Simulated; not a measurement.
# Effective band structure of Be2B with a Be vacancy, part 2 of 2

How much of the parent's band structure survives the defect in Be2B with a Be vacancy?

DFT, PBEsol, plane-wave PAW, default files, scalar-relativistic.

So far. Step 2 (The host crystal): At this lattice the functional leaves a pressure of -9.9 GPa, which narrows the bands against the functional's own equilibrium. Step 2 (The host crystal): The run ends at a pressure of -9.90 GPa.

**4. Unfolding onto the small cell (continued)**

How the area divides among the shells (%):

```
 shell  21.2 eV  100 eV  150 eV  1486.7 eV  5414.7 eV
  B 2s     14.3    51.3    58.3       78.2       81.7
  B 2p     73.7    30.6    22.9        3.4        1.0
 Be 2s      9.0    17.2    18.1       18.3       17.3
Be 2p*      3.0     0.9     0.6        0.1        0.0
```

Cross sections used, in Mb an electron:

| shell | 21.2 eV | 100 eV | 150 eV | 1486.7 eV | 5414.7 eV |
| --- | --- | --- | --- | --- | --- |
| B 2s | 0.80 | 0.12 | 0.050 | 1.4e-4 | 2.8e-6 |
| B 2p | 1.6 | 0.027 | 0.0076 | 2.4e-6 | 1.4e-8 |
| Be 2s | 0.70 | 0.054 | 0.021 | 4.6e-5 | 8.1e-7 |
| Be 2p* | 0.45 | 0.0054 | 0.0015 | 3.4e-7 | 1.7e-9 |

States with weight above 0.08 nearest the zero at Γ of the zone, within the window kept, -8.9 to 1.1 eV (levels that the program groups as degenerate share a row):

```csv
E (eV),"weight, total"
0.98,0.12
```

States with weight above 0.08 nearest the zero at X of the zone, within the window kept, -8.9 to 1.1 eV (levels that the program groups as degenerate share a row):

```csv
E (eV),"weight, total"
-6.81,0.85
-6.04,0.12
-4.64,0.67
-3.76,0.28
-2.35,1.00
-1.93,0.94
```

States with weight above 0.08 nearest the zero at U of the zone, within the window kept, -8.9 to 1.1 eV (levels that the program groups as degenerate share a row):

```
E (eV)  weight, total
 -6.50           0.94
 -4.32           0.92
 -4.05           0.81
 -2.04           0.10
 -1.44           0.79
```

States with weight above 0.08 nearest the zero at K of the zone, within the window kept, -8.9 to 1.1 eV (levels that the program groups as degenerate share a row):

```csv
E (eV),"weight, total"
-6.50,0.94
-4.32,0.92
-4.05,0.81
-2.04,0.10
-1.44,0.79
```

The largest force component on a free atom is 0.008 eV/Å, so the atoms are at rest for these settings too. At the Fermi level the DOS is 6.32 states/eV a cell.

**5. Other settings**

This step: DFT, PBEsol, plane-wave PAW, default files, scalar-relativistic; changed: magnetization = {"spin_polarized": true}, scf.mixing.algorithm = "anderson", scf.mixing.beta = 0.05, scf.mixing.ndim = 2.

Other settings are tried.

input.yaml

```yaml
crystal:
  lattice:
    - [0.0, -4.67, -4.67]
    - [4.67, 4.67, 0.0]
    - [4.67, 0.0, 4.67]
  atoms:
    - { symbol: B, position: [0.5003408297, -0.0003408297, 0.001022489], spin: 1.0 }
    - { symbol: B, position: [0.4887230489, 0.4962410163, -0.0037589837], spin: 3.0 }
    - { symbol: B, position: [0.5003408297, -0.0003408297, 0.4996591703], spin: 2.0 }
    - { symbol: B, position: [0.5003408297, 0.501022489, 0.4996591703], spin: 2.0 }
    - { symbol: B, position: [0.0037589837, 0.0112769511, -0.0037589837], spin: 3.0 }
    - { symbol: B, position: [0.0037589837, 0.4962410163, -0.0037589837], spin: 1.0 }
    - { symbol: B, position: [-0.001022489, -0.0003408297, 0.4996591703], spin: 1.0 }
    - { symbol: B, position: [0.0037589837, 0.4962410163, 0.5112769511], spin: 3.0 }
    - { symbol: Be, position: [0.1258053394, 0.3741946606, 0.3758053394], spin: 1.0 }
    - { symbol: Be, position: [0.1258053394, 0.8758053394, 0.3758053394], spin: 3.0 }
    - { symbol: Be, position: [0.125, 0.375, 0.875], spin: 3.0 }
    - { symbol: Be, position: [0.1258053394, 0.8758053394, 0.8741946606], spin: 1.0 }
    - { symbol: Be, position: [0.6241946606, 0.3741946606, 0.3758053394], spin: 1.0 }
    - { symbol: Be, position: [0.625, 0.875, 0.375], spin: 2.0 }
    - { symbol: Be, position: [0.6241946606, 0.3741946606, 0.8741946606], spin: 2.0 }
    - { symbol: Be, position: [0.6241946606, 0.8758053394, 0.8741946606], spin: 2.0 }
    - { symbol: Be, position: [0.3765574406, 0.1234425594, 0.1265574406], spin: 1.0 }
    - { symbol: Be, position: [0.3765574406, 0.6265574406, 0.1265574406], spin: 2.0 }
    - { symbol: Be, position: [0.375, 0.125, 0.625], spin: 3.0 }
    - { symbol: Be, position: [0.3765574406, 0.6265574406, 0.6234425594], spin: 3.0 }
    - { symbol: Be, position: [0.8734425594, 0.1234425594, 0.1265574406], spin: 3.0 }
    - { symbol: Be, position: [0.8734425594, 0.1234425594, 0.6234425594], spin: 3.0 }
    - { symbol: Be, position: [0.8734425594, 0.6265574406, 0.6234425594], spin: 2.0 }
kpoints:
  mp_grid: { grid: [6, 6, 6] }
scf:
  occupations: { method: fermi_dirac, width: 0.05 }
  n_extra_bands: 24
  mixing: { algorithm: anderson, beta: 0.05, ndim: 2 }
hamiltonian:
  xc: pbesol
  pseudopotentials: { kind: paw }
output:
  forces: true
  stress: true
  eigenstates:
    kpoints:
      - [0.0, 0.0, 0.0]
      - [-0.25, 0.25, 0.0]
      - [-0.5, 0.5, 0.0]
      - [0.25, -0.25, 0.0]
      - [-0.125, 0.125, 0.25]
      - [-0.25, 0.25, 0.5]
      # [... 9 more points ...]
      - [0.0, -0.5, 0.5]
      - [0.0, 0.25, 0.25]
    e_range: [-9.0, 4.0]
    unfold: { supercell_matrix: [[-2, 0, 0], [0, 0, 2], [0, 2, 0]] }
magnetization:
  spin_polarized: true
```

Started as:

```sh
$ dft run input.yaml --threads 4 --pin off --max-ram 12288MiB --backend cpu --events-out ev --progress --plain --runs-dir out
```

The job ended after 1.9 min (4 threads of AMD EPYC 9R14 (Zen 4), shared host; peak memory 1.8 GiB).

Residual by cycle:

cycle, log10 residual and a bar from the least value:
```
        1        1.1 ##############################
        7        0.0 ########################
       12       -0.2 #######################
       18       -0.8 ####################
       24       -1.8 ##############
       29       -1.9 ##############
       35       -2.2 ############
       40       -2.9 #########
       46       -3.0 ########
       52       -3.7 #####
       57       -4.0 ##
       63       -4.5
```

The run was cut off at its time limit.

After 63 cycles the residual stands at 3.2e-5.

The program's message: “Error: SIGTERM received: cancelled by the caller after 63 completed SCF iterations”

**6. Summary of results**

```yaml
least_gap_of_the_main_run_on_its_meshes_and_path: under 0.05 eV or none
weight_of_the_stored_levels_near_the_edges_6_ev_each_way_at_most_held_by_levels_of_under_half_a_state: 46 %, in 6.6 levels a point
strongest_listed_peak_within_13_ev_of_the_zero_at_1486p7_ev: 6.9 eV binding, mostly B 2s
strongest_listed_peak_within_13_ev_of_the_zero_at_21p2_ev: 1.9 eV binding, mostly B 2p
```

In Be2B with a Be vacancy, 33 % of the unfolded weight of the stored levels near the edges (6 eV each way at most) lies in levels of weight 0.8 or more, which follow one band of the small cell, and 46 % in levels under 0.5; close or degenerate levels can share a band's weight without a visible splitting, and the cell has no clear gap on its mesh. At 21.2 eV the valence spectrum has its highest listed peaks within 10.8 eV at 0.1 eV (B 2p), 0.7 eV (B 2p), 1.1 eV (B 2p), 1.9 eV (B 2p) and 3.2 eV (B 2p). At 1486.7 eV the valence spectrum has its highest listed peaks within 12.2 eV at 1.9 eV (B 2s), 2.8 eV (B 2s), 4.2 eV (B 2s) and 6.9 eV (B 2s). The shell named is the one with most of the intensity, cross sections included, not always the one with most states there. Point labels of the unfolded spectra are those of the small cell's ideal zone; band tables of other cells use their own zones, and a strained cell shifts the points a little. One cell of 23 atoms and one direction of each star were sampled; over many such cells the split levels would merge into broadened bands.

[Logs are printed without paths, hosts, clocks, repeated set-up lines and the standing remarks that a program may print on its own settings, such as how far it seeks lower states.]

[Hosts, paths, dates, database ids (printed as entryN), source tags and the programs' standing remarks are cut or masked in the printed files.]

[Maps of the electrostatic potential energy from the program leave out the sawtooth potential of an applied field or a dipole correction, so their vacuum need not be flat; work functions include it.]
